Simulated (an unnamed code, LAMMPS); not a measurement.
## Elastic response of amorphous Hg33S25Se8 (66 atoms)

How stiff is amorphous Hg33S25Se8 (66 atoms), and how do its levels respond to strain?

Main program and level: unnamed code; Kohn-Sham DFT, PBE, PAW (set soft_1, large core), plane waves.

## 1. The starting structure

The cell holds 66 atoms: 33 Hg, 25 S and 8 Se. Cell: a = 12.034 Å, b = 12.034 Å, c = 12.034 Å, α = 90.0°, β = 90.0°, γ = 90.0°. 66 atoms (33 Hg, 25 S, 8 Se) placed at random at 7.67 g/cm³, melted at 2500 K for 10 ps at fixed volume with the Stillinger-Weber II-VI potential (Zhou et al., Phys. Rev. B 88, 085309 (2013)). Quenched from 2500 K to 500 K at 100 K/ps and fixed volume, held 5 ps, then minimised at fixed cell.

What the set-up can't give: The quench rate of 100 K/ps far exceeds what a furnace or splat quench reaches, so expect more defects and frozen-in strain than in a real sample. The network of bonds at the start is that of the classical potential that made the cell, and needn't be the one that DFT or experiment would give. Only the Γ point is sampled. The levels lack spin–orbit coupling, which is large for the heavy elements here.

## 2. Single point at the start

The forces at the start show how far the geometry lies from a minimum of this functional.

Contents of input.yaml:

```yaml
crystal:
  lattice:
    - [12.034, 0.0, 0.0]
    - [0.0, 12.034, 0.0]
    - [0.0, 0.0, 12.034]
  atoms:
    - { symbol: Hg, position: [0.06126, 0.62431, 0.53575] }
    - { symbol: Hg, position: [0.7632, 0.20745, 0.11312] }
    - { symbol: Hg, position: [0.05443, 0.87877, 0.68175] }
    - { symbol: Hg, position: [0.03898, 0.07696, 0.27916] }
    - { symbol: Hg, position: [0.50222, 0.70744, 0.11173] }
    - { symbol: Hg, position: [0.70709, 0.18294, 0.47754] }
    - { symbol: Hg, position: [0.03825, 0.42555, 0.77949] }
    - { symbol: Hg, position: [0.33521, 0.23904, 0.9811] }
    - { symbol: Hg, position: [0.37732, 0.0617, 0.38088] }
    - { symbol: Hg, position: [0.02492, 0.40457, 0.12361] }
    - { symbol: Hg, position: [0.49362, 0.76167, 0.5413] }
    - { symbol: Hg, position: [0.3748, 0.63446, 0.35065] }
    - { symbol: Hg, position: [0.05506, 0.14002, 0.91915] }
    - { symbol: Hg, position: [0.67483, 0.9063, 0.2552] }
    - { symbol: Hg, position: [0.41177, 0.46084, 0.64555] }
    - { symbol: Hg, position: [0.46219, 0.35587, 0.20118] }
    - { symbol: Hg, position: [0.60649, 0.39447, 0.95652] }
    - { symbol: Hg, position: [0.31557, 0.98674, 0.06234] }
    - { symbol: Hg, position: [0.88556, 0.87286, 0.97383] }
    - { symbol: Hg, position: [0.60367, 0.08744, 0.87413] }
    - { symbol: Hg, position: [0.33643, 0.76536, 0.78091] }
    - { symbol: Hg, position: [0.77431, 0.894, 0.60648] }
    - { symbol: Hg, position: [0.99782, 0.80218, 0.33969] }
    - { symbol: Hg, position: [0.72773, 0.59081, 0.71235] }
    - { symbol: Hg, position: [0.20989, 0.35393, 0.42927] }
    - { symbol: Hg, position: [0.76128, 0.58547, 0.17656] }
    - { symbol: Hg, position: [0.82472, 0.21669, 0.74376] }
    - { symbol: Hg, position: [0.6185, 0.79682, 0.88125] }
    - { symbol: Hg, position: [0.65474, 0.53733, 0.4477] }
    - { symbol: Hg, position: [0.89932, 0.36816, 0.41917] }
    - { symbol: Hg, position: [0.2745, 0.5154, 0.98404] }
    - { symbol: Hg, position: [0.33089, 0.06562, 0.72505] }
    - { symbol: Hg, position: [0.12751, 0.76644, 0.09887] }
    - { symbol: S, position: [0.1871, 0.68904, 0.90943] }
    - { symbol: S, position: [0.23059, 0.79744, 0.58927] }
    - { symbol: S, position: [0.48487, 0.99824, 0.21222] }
    - { symbol: S, position: [0.02035, 0.63764, 0.74451] }
    - { symbol: S, position: [0.31158, 0.79407, 0.2115] }
    - { symbol: S, position: [0.5946, 0.28942, 0.76456] }
    - { symbol: S, position: [0.82625, 0.42755, 0.81629] }
    - { symbol: S, position: [0.13562, 0.30996, 0.62702] }
    - { symbol: S, position: [0.5542, 0.54199, 0.25396] }
    - { symbol: S, position: [0.72063, 0.78087, 0.08734] }
    - { symbol: S, position: [0.05394, 0.29012, 0.2998] }
    - { symbol: S, position: [0.92863, 0.18478, 0.55654] }
    - { symbol: S, position: [0.13268, 0.34248, 0.95314] }
    - { symbol: S, position: [0.39518, 0.27138, 0.38174] }
    - { symbol: S, position: [0.19487, 0.93669, 0.37922] }
    - { symbol: S, position: [0.57142, 0.35541, 0.52359] }
    - { symbol: S, position: [0.81912, 0.41309, 0.06221] }
    - { symbol: S, position: [0.43172, 0.97002, 0.56164] }
    - { symbol: S, position: [0.3444, 0.2776, 0.76676] }
    - { symbol: S, position: [0.54784, 0.19459, 0.07297] }
    - { symbol: S, position: [0.1186, 0.07614, 0.73003] }
    - { symbol: S, position: [0.26627, 0.54756, 0.51078] }
    - { symbol: S, position: [0.82299, 0.78098, 0.779] }
    - { symbol: S, position: [0.51116, 0.63338, 0.72613] }
    - { symbol: S, position: [0.64556, 0.05613, 0.64083] }
    - { symbol: Se, position: [0.80338, 0.08298, 0.29387] }
    - { symbol: Se, position: [0.83235, 0.08954, 0.93836] }
    - { symbol: Se, position: [0.87886, 0.59823, 0.37687] }
    - { symbol: Se, position: [0.48234, 0.57175, 0.9379] }
    - { symbol: Se, position: [0.08334, 0.98792, 0.08024] }
    - { symbol: Se, position: [0.69011, 0.78268, 0.43987] }
    - { symbol: Se, position: [0.42742, 0.94157, 0.88148] }
    - { symbol: Se, position: [0.95117, 0.96715, 0.50182] }
kpoints:
  mp_grid: { grid: [1, 1, 1] }
hamiltonian:
  xc: pbe
  pseudopotentials: { kind: paw, core: large, paw: { folder: soft_1 } }
scf:
  occupations: { method: gaussian, width: 0.05 }
output:
  forces: true
```

Launch:

```
$ dft run input.yaml --threads 4 --pin off --max-ram 8192MiB --backend cpu --events-out ev --progress --plain --runs-dir out
```

Numbers of over 12 decimals in the logs are rounded to 6 here.

Log:

```text
[...]
Pseudopotentials: kind: paw
Pseudopotential: Hg, paw, valence charge 12, recommended cutoff 420 eV (normal), soft_1/Hg.paw#standard-large-core
Pseudopotential: S, paw, valence charge 6, recommended cutoff 420 eV (normal), soft_1/S.paw
Pseudopotential: Se, paw, valence charge 6, recommended cutoff 420 eV (normal), soft_1/Se.paw#standard-large-core
[... 5 lines on functional and potentials left out ...]
Crystal: 66 atoms, lattice volume = 1742.730 Å³
Basis set: ecut = 420 eV, 34049 PW (Γ), exchange–correlation on 162×162×162 points (8 copies of the dense FFT grid, shifted against one another)
Bands: 363, of which v1, the nominal top of the filled ones, is band 297 counted from 1 (296 counted from 0)
Symmetry: 1 space group operations
Space group: P1 (ITA 1), of the structure as read, at distance tolerance 1.2e-4 Å
k-points: 1
[... 7 lines on functional and potentials left out ...]
Initial density: superposition of atomic densities (chi_scale 0.1, normalization cell, long waves kept (reshape's long-wave potential 0.35 eV rms))
Initial wavefunctions: pseudopotential atomic-orbital guess
[...]
SCF iter   1: F=—  HF=-406523.576723 eV  |F-HF|=—  |Δ(HF+E_count)|=         —  Δρ=2.34e-2  dr2=1.73e1  ethr=3.10e-3  ⟨swp⟩=7.0  Hψ=1580  notcnv=0  defer=34
preconditioner: auto → LDOS  [insulator: Δε(μ)=0.057 eV  Ē_g=8.789 eV  σ=0.050 eV  W_gap=0.58  n_scr=364 (ndim 8)  ℏωp=21.7 eV  f_vac=0.050  D(μ)=32.79/eV (n_scr^D=178)  ε∞_Penn≈7.1  β→1.0]
[...]
SCF iter   5: F=—  HF=-406520.283798 eV  |F-HF|=—  |Δ(HF+E_count)|=   6.02e-3  Δρ=6.44e-4  dr2=2.24e-2  ethr=1.18e-5  ⟨swp⟩=2.0  Hψ=568  notcnv=0  defer=55
SCF iter   6: F=—  HF=-406520.281889 eV  |F-HF|=—  |Δ(HF+E_count)|=   1.91e-3  Δρ=3.51e-4  dr2=5.95e-3  ethr=3.77e-6  ⟨swp⟩=3.0  Hψ=573  notcnv=0  defer=36
automatic band count: iteration 6 solves 344 bands in place of 363: the levels show a gap, and the empty bands left out lie too high to hold charge; the band table lists the bands solved (type scf.n_extra_bands for more)
SCF iter   7: F=—  HF=-406520.281077 eV  |F-HF|=—  |Δ(HF+E_count)|=   8.12e-4  Δρ=1.71e-4  dr2=1.58e-3  ethr=1.00e-6  ⟨swp⟩=3.0  Hψ=721  notcnv=0  defer=36
SCF iter   8: F=—  HF=-406520.280874 eV  |F-HF|=—  |Δ(HF+E_count)|=   2.03e-4  Δρ=8.61e-5  dr2=3.77e-4  ethr=2.65e-7  ⟨swp⟩=2.0  Hψ=450  notcnv=0  defer=36
[...]
SCF iter  14: F=—  HF=-406520.282946 eV  |F-HF|=—  |Δ(HF+E_count)|=   6.53e-8  Δρ=2.50e-6  dr2=2.87e-7  ethr=1.41e-10  ⟨swp⟩=2.0  Hψ=577  notcnv=0  defer=36
SCF iter  15: F=-406520.282946 eV  HF=-406520.282946 eV  |F-HF|=7.85e-8  |Δ(HF+E_count)|=   2.54e-8  Δρ=1.42e-6  dr2=9.36e-8  ethr=1.68e-11  ⟨swp⟩=5.0  Hψ=1210  notcnv=0
SCF 1 converged in 15 iterations: F = -406520.282946 eV  dr2 = 9.36e-8
[...]
SCF converged after 15 iterations
Free energy (F): -406520.282946 eV
Harris-Foulkes:  -406520.282946 eV  (|F-HF|=7.85e-8)
Internal energy: -406520.201303 eV  (E = F + TS)
E sigma→0 (E₀):  -406520.242124 eV
Entropy (-TS):   -0.081643 eV (-1.237 meV/atom)
Fermi energy:    6.783245 eV
--- Per-component energies (eV) ---
[...]
Σ components = -406520.282946   (vs F -406520.282946, Δ=0.00e0)
--- Forces (eV/Å), atoms counted from 1 ---
  atom   1  Hg    -0.22678463    -0.00476058     0.30167919
  atom   2  Hg     0.07671575     0.24903870     0.66049696
  atom   3  Hg     0.35356877    -0.04903933    -0.09867780
  atom   4  Hg     0.61505965    -0.41003577     0.57940780
[...]
atom  66  Se     0.19233009     0.02171234    -0.11542069
  max |Σ_I F_I| component: 1.33e-5 eV/Å
```

Run time: 26 s. Hardware: 4 threads of Arm Neoverse V2, shared host; peak memory 2 GiB; 96 s of CPU time.

The program notes that potentials were chosen by core size.

The r.m.s. force at the start is 0.39 eV/Å.

## 3. Cell and atoms relaxed

Cell and atoms are freed together, to release stress as well as forces.

Contents of input.yaml:

```yaml
crystal:
  lattice:
    - [12.034, 0.0, 0.0]
    - [0.0, 12.034, 0.0]
    - [0.0, 0.0, 12.034]
  atoms:
    [... the 66 atom lines of step 2 ...]
kpoints:
  mp_grid: { grid: [1, 1, 1] }
hamiltonian:
  xc: pbe
  pseudopotentials: { kind: paw, core: large, paw: { folder: soft_1 } }
scf:
  occupations: { method: gaussian, width: 0.05 }
output:
  forces: true
relax:
  f_tol: 0.05
  max_steps: 150
  cell: {}
```

Log:

```text
[...]
Crystal: 66 atoms, lattice volume = 1742.730 Å³
Basis set: ecut = 420 eV, 34049 PW (Γ), exchange–correlation on 162×162×162 points (8 copies of the dense FFT grid, shifted against one another)
Bands: 363, of which v1, the nominal top of the filled ones, is band 297 counted from 1 (296 counted from 0)
Symmetry: 1 space group operations
[...]
k-points: 1
[...]
SCF iter   1: F=—  HF=-406523.576727 eV  |F-HF|=—  |Δ(HF+E_count)|=         —  Δρ=2.34e-2  dr2=1.73e1  ethr=3.10e-3  ⟨swp⟩=7.0  Hψ=1580  notcnv=0  defer=34
[...]
SCF iter  15: F=-406520.282946 eV  HF=-406520.282946 eV  |F-HF|=7.81e-8  |Δ(HF+E_count)|=   2.62e-8  Δρ=1.41e-6  dr2=9.30e-8  ethr=1.68e-11  ⟨swp⟩=3.0  Hψ=1507  notcnv=0
SCF 1 converged in 15 iterations: F = -406520.282946 eV  dr2 = 9.30e-8
[...]
relax step   1: F+E_penalty+E_count = -406520.28294576 eV  Δ(F+E_penalty+E_count) = +0.000e0 eV  max|allowed force component| = 9.113e-1 eV/Å  Δτ_max = 0.0000 Å  P = +1.138 GPa  Ω = 1742.730 Å³  (15 SCF iters, dr2 threshold 1.00e-7 eV, accepted)
[... from here on, the SCF cycles and remarks between the steps are left out ...]
relax step   2: F+E_penalty+E_count = -406524.24386683 eV  Δ(F+E_penalty+E_count) = -3.961e0 eV  max|allowed force component| = 9.184e-1 eV/Å  Δτ_max = 0.1946 Å  P = -0.334 GPa  Ω = 1804.888 Å³  energy of the carried Pulay correction = -1.019e-2 eV  (8 SCF iters, dr2 threshold 6.60e-6 eV, accepted)
relax step   3: F+E_penalty+E_count = -406526.19585724 eV  Δ(F+E_penalty+E_count) = -1.952e0 eV  max|allowed force component| = 1.174e0 eV/Å  Δτ_max = 0.1951 Å  P = -0.105 GPa  Ω = 1809.822 Å³  energy of the carried Pulay correction = -1.098e-2 eV  (9 SCF iters, dr2 threshold 6.60e-6 eV, accepted)
relax step   4: F+E_penalty+E_count = -406527.69930623 eV  Δ(F+E_penalty+E_count) = -1.503e0 eV  max|allowed force component| = 1.527e0 eV/Å  Δτ_max = 0.1928 Å  P = +0.299 GPa  Ω = 1810.941 Å³  energy of the carried Pulay correction = -1.116e-2 eV  (8 SCF iters, dr2 threshold 6.60e-6 eV, accepted)
relax step   5: F+E_penalty+E_count = -406529.69958989 eV  Δ(F+E_penalty+E_count) = -2.000e0 eV  max|allowed force component| = 2.082e0 eV/Å  Δτ_max = 0.2000 Å  P = +0.271 GPa  Ω = 1829.862 Å³  energy of the carried Pulay correction = -1.415e-2 eV  (9 SCF iters, dr2 threshold 6.60e-6 eV, accepted)
relax step   6: F+E_penalty+E_count = -406530.99703725 eV  Δ(F+E_penalty+E_count) = -1.297e0 eV  max|allowed force component| = 1.694e0 eV/Å  Δτ_max = 0.1943 Å  P = +0.296 GPa  Ω = 1848.411 Å³  energy of the carried Pulay correction = -1.705e-2 eV  (8 SCF iters, dr2 threshold 6.60e-6 eV, accepted)
relax step   7: F+E_penalty+E_count = -406531.87485792 eV  Δ(F+E_penalty+E_count) = -8.778e-1 eV  max|allowed force component| = 1.332e0 eV/Å  Δτ_max = 0.2000 Å  P = +0.225 GPa  Ω = 1865.118 Å³  energy of the carried Pulay correction = -1.962e-2 eV  (8 SCF iters, dr2 threshold 6.60e-6 eV, accepted)
relax step   8: F+E_penalty+E_count = -406532.63630689 eV  Δ(F+E_penalty+E_count) = -7.614e-1 eV  max|allowed force component| = 5.640e-1 eV/Å  Δτ_max = 0.1920 Å  P = -0.092 GPa  Ω = 1886.460 Å³  energy of the carried Pulay correction = -2.286e-2 eV  (8 SCF iters, dr2 threshold 6.60e-6 eV, accepted)
relax step   9: F+E_penalty+E_count = -406533.12042209 eV  Δ(F+E_penalty+E_count) = -4.841e-1 eV  max|allowed force component| = 1.030e0 eV/Å  Δτ_max = 0.1917 Å  P = +0.277 GPa  Ω = 1896.983 Å³  energy of the carried Pulay correction = -2.444e-2 eV  (8 SCF iters, dr2 threshold 6.60e-6 eV, accepted)
relax step  10: F+E_penalty+E_count = -406533.62922477 eV  Δ(F+E_penalty+E_count) = -5.088e-1 eV  max|allowed force component| = 3.168e-1 eV/Å  Δτ_max = 0.1907 Å  P = +0.047 GPa  Ω = 1919.988 Å³  energy of the carried Pulay correction = -2.785e-2 eV  (7 SCF iters, dr2 threshold 6.60e-6 eV, accepted)
relax step  11: F+E_penalty+E_count = -406534.04963572 eV  Δ(F+E_penalty+E_count) = -4.204e-1 eV  max|allowed force component| = 1.981e-1 eV/Å  Δτ_max = 0.1952 Å  P = +0.061 GPa  Ω = 1940.147 Å³  energy of the carried Pulay correction = -3.079e-2 eV  (7 SCF iters, dr2 threshold 6.27e-6 eV, accepted)
relax step  12: F+E_penalty+E_count = -406534.43269451 eV  Δ(F+E_penalty+E_count) = -3.831e-1 eV  max|allowed force component| = 2.128e-1 eV/Å  Δτ_max = 0.1952 Å  P = +0.058 GPa  Ω = 1960.957 Å³  energy of the carried Pulay correction = -3.378e-2 eV  (8 SCF iters, dr2 threshold 2.45e-6 eV, accepted)
relax step  13: F+E_penalty+E_count = -406534.81003111 eV  Δ(F+E_penalty+E_count) = -3.773e-1 eV  max|allowed force component| = 1.980e-1 eV/Å  Δτ_max = 0.1952 Å  P = +0.020 GPa  Ω = 1989.522 Å³  energy of the carried Pulay correction = -3.781e-2 eV  (8 SCF iters, dr2 threshold 2.83e-6 eV, accepted)
relax step  14: F+E_penalty+E_count = -406535.13936126 eV  Δ(F+E_penalty+E_count) = -3.293e-1 eV  max|allowed force component| = 2.819e-1 eV/Å  Δτ_max = 0.1951 Å  P = +0.053 GPa  Ω = 2011.636 Å³  energy of the carried Pulay correction = -4.088e-2 eV  (8 SCF iters, dr2 threshold 2.45e-6 eV, accepted)
[...]
relax step  52: F+E_penalty+E_count = -406537.77294937 eV  Δ(F+E_penalty+E_count) = +3.272e-2 eV  max|allowed force component| = 8.673e-1 eV/Å  Δτ_max = 0.1954 Å  P = +0.022 GPa  Ω = 2121.470 Å³  energy of the carried Pulay correction = -5.546e-2 eV  (8 SCF iters, dr2 threshold 1.78e-6 eV, rejected (line search))
relax step  53: F+E_penalty+E_count = -406537.85131892 eV  Δ(F+E_penalty+E_count) = -4.565e-2 eV  max|allowed force component| = 8.648e-2 eV/Å  Δτ_max = 0.0977 Å  P = +0.010 GPa  Ω = 2122.267 Å³  energy of the carried Pulay correction = -5.556e-2 eV  (11 SCF iters, accepted)
relax step  54: F+E_penalty+E_count = -406537.87134162 eV  Δ(F+E_penalty+E_count) = -2.002e-2 eV  max|allowed force component| = 1.621e-1 eV/Å  Δτ_max = 0.0954 Å  P = -0.002 GPa  Ω = 2120.772 Å³  energy of the carried Pulay correction = -5.537e-2 eV  (8 SCF iters, dr2 threshold 4.67e-7 eV, accepted)
relax step  55: F+E_penalty+E_count = -406537.83831270 eV  Δ(F+E_penalty+E_count) = +3.303e-2 eV  max|allowed force component| = 1.496e-1 eV/Å  Δτ_max = 0.1500 Å  P = -0.023 GPa  Ω = 2120.103 Å³  energy of the carried Pulay correction = -5.528e-2 eV  (8 SCF iters, dr2 threshold 1.64e-6 eV, rejected (line search))
relax step  56: F+E_penalty+E_count = -406537.89299764 eV  Δ(F+E_penalty+E_count) = -2.166e-2 eV  max|allowed force component| = 6.896e-2 eV/Å  Δτ_max = 0.0631 Å  P = -0.003 GPa  Ω = 2119.712 Å³  energy of the carried Pulay correction = -5.523e-2 eV  (12 SCF iters, accepted)
relax step  57: F+E_penalty+E_count = -406537.89657327 eV  Δ(F+E_penalty+E_count) = -3.576e-3 eV  max|allowed force component| = 4.528e-2 eV/Å  Δτ_max = 0.0288 Å  P = -0.007 GPa  Ω = 2120.051 Å³  energy of the carried Pulay correction = -5.528e-2 eV  (7 SCF iters, dr2 threshold 2.97e-7 eV, accepted)
relax step  58: F+E_penalty+E_count = -406538.04527122 eV  Δ(F+E_penalty+E_count) = -1.487e-1 eV  max|allowed force component| = 4.728e-2 eV/Å  Δτ_max = 0.0000 Å  P = +0.123 GPa  Ω = 2120.051 Å³  stress off target by 2.64e-1 GPa  SCF on the basis re-selected at this cell (its energy is not comparable with the rows above)  (8 SCF iters)
relax step  59: F+E_penalty+E_count = -406538.06399238 eV  Δ(F+E_penalty+E_count) = -1.872e-2 eV  max|allowed force component| = 3.889e-2 eV/Å  Δτ_max = 0.0341 Å  P = +0.032 GPa  Ω = 2133.740 Å³  energy of the carried Pulay correction = -1.907e-3 eV  (8 SCF iters, dr2 threshold 1.74e-7 eV, accepted)
relax step  60: F+E_penalty+E_count = -406538.08369166 eV  Δ(F+E_penalty+E_count) = -1.970e-2 eV  max|allowed force component| = 5.490e-2 eV/Å  Δτ_max = 0.0644 Å  P = -0.056 GPa  Ω = 2155.215 Å³  energy of the carried Pulay correction = -4.875e-3 eV  (9 SCF iters, dr2 threshold 4.99e-8 eV, accepted)
relax step  61: F+E_penalty+E_count = -406538.08986623 eV  Δ(F+E_penalty+E_count) = -6.175e-3 eV  max|allowed force component| = 5.445e-2 eV/Å  Δτ_max = 0.0354 Å  P = -0.046 GPa  Ω = 2160.911 Å³  energy of the carried Pulay correction = -5.655e-3 eV  (7 SCF iters, dr2 threshold 1.88e-7 eV, accepted)
relax step  62: F+E_penalty+E_count = -406538.09406986 eV  Δ(F+E_penalty+E_count) = -4.204e-3 eV  max|allowed force component| = 3.233e-2 eV/Å  Δτ_max = 0.0231 Å  P = -0.014 GPa  Ω = 2161.782 Å³  energy of the carried Pulay correction = -5.769e-3 eV  (7 SCF iters, dr2 threshold 1.85e-7 eV, accepted)
relax step  63: F+E_penalty+E_count = -406538.09706235 eV  Δ(F+E_penalty+E_count) = -2.992e-3 eV  max|allowed force component| = 2.567e-2 eV/Å  Δτ_max = 0.0229 Å  P = +0.014 GPa  Ω = 2160.695 Å³  energy of the carried Pulay correction = -5.615e-3 eV  (10 SCF iters, accepted)
relax step  64: F+E_penalty+E_count = -406538.10290040 eV  Δ(F+E_penalty+E_count) = -5.838e-3 eV  max|allowed force component| = 2.562e-2 eV/Å  Δτ_max = 0.0000 Å  P = +0.013 GPa  Ω = 2160.695 Å³  stress off target by 2.77e-2 GPa  SCF on the basis re-selected at this cell (its energy is not comparable with the rows above)  (7 SCF iters)
[...]
SCF converged after 7 iterations
Free energy (F): -406538.102900 eV
[...]
Internal energy: -406538.102900 eV  (E = F + TS)
E sigma→0 (E₀):  -406538.102900 eV
Fermi energy:    4.660509 eV
[...]
--- Forces (eV/Å), atoms counted from 1 ---
  atom   1  Hg     0.00279368     0.00304857    -0.00153195
  atom   2  Hg     0.00441028    -0.00180974     0.00331762
  atom   3  Hg    -0.01820528    -0.02076087    -0.01072194
  atom   4  Hg    -0.00122802     0.00636857    -0.00055253
  atom   5  Hg    -0.00033062     0.00505796     0.00243501
  atom   6  Hg    -0.00643622     0.00315353     0.00717240
  atom   7  Hg     0.00245243     0.00037743     0.00176034
  atom   8  Hg    -0.02128306     0.01236430     0.01067586
  atom   9  Hg    -0.00572071     0.00762151    -0.00040745
  atom  10  Hg     0.00130968     0.00947259    -0.00748835
  atom  11  Hg    -0.00222761     0.00097981     0.00819360
  atom  12  Hg     0.00346486     0.00303537    -0.00598160
  atom  13  Hg    -0.00138660     0.00504505    -0.00639931
  atom  14  Hg     0.00505279    -0.00016782    -0.00417550
[...]
atom  65  Se     0.00262662    -0.00560269    -0.00060037
  atom  66  Se    -0.00353661    -0.00097087     0.01724037
  max |Σ_I F_I| component: 9.24e-7 eV/Å
--- Stress (GPa, compression-positive) ---
        0.015442      -0.003337      -0.000863
       -0.003337      -0.004181       0.002752
       -0.000863       0.002752       0.027311
  P = ⅓ Tr σ = 0.0129 GPa (0.129 kbar)
--- Relaxed structure (62 steps of the walk, 58 accepted, 2 SCFs on fresh bases) ---
  F+E_penalty+E_count = -406538.10290040 eV   max|allowed force component| = 2.562e-2 eV/Å   (the final SCF, on the basis selected at the relaxed cell)
  cell:  # Å, volume = 2160.6951 Å³
    - [11.636300, 0.359263, 0.219114]
    - [0.359263, 13.975610, -0.213252]
    - [0.219114, -0.213252, 13.304560]
  atoms:
    - { symbol: Hg, position: [0.154926, 0.619576, 0.586021] }
    - { symbol: Hg, position: [0.723720, 0.154110, 0.173449] }
    - { symbol: Hg, position: [0.049896, 0.860881, 0.656840] }
    - { symbol: Hg, position: [0.031498, 0.144434, 0.322862] }
[...]
- { symbol: Se, position: [0.941990, 0.926648, 0.496560] }
```

Elapsed: 18 min, on 4 threads; peak memory 2.4 GiB; 70 min of CPU time.

The relaxation converged after 62 steps, with a largest force component of 0.026 eV/Å.

(Part 1 of 4 ends here.)

[Logs are printed without paths, hosts, clocks, repeated set-up lines and the standing remarks that a program may print on its own settings, such as how far it seeks lower states.]

[Hosts, paths, dates, database ids (printed as entryN), source tags and the programs' standing remarks are cut or masked in the printed files.]
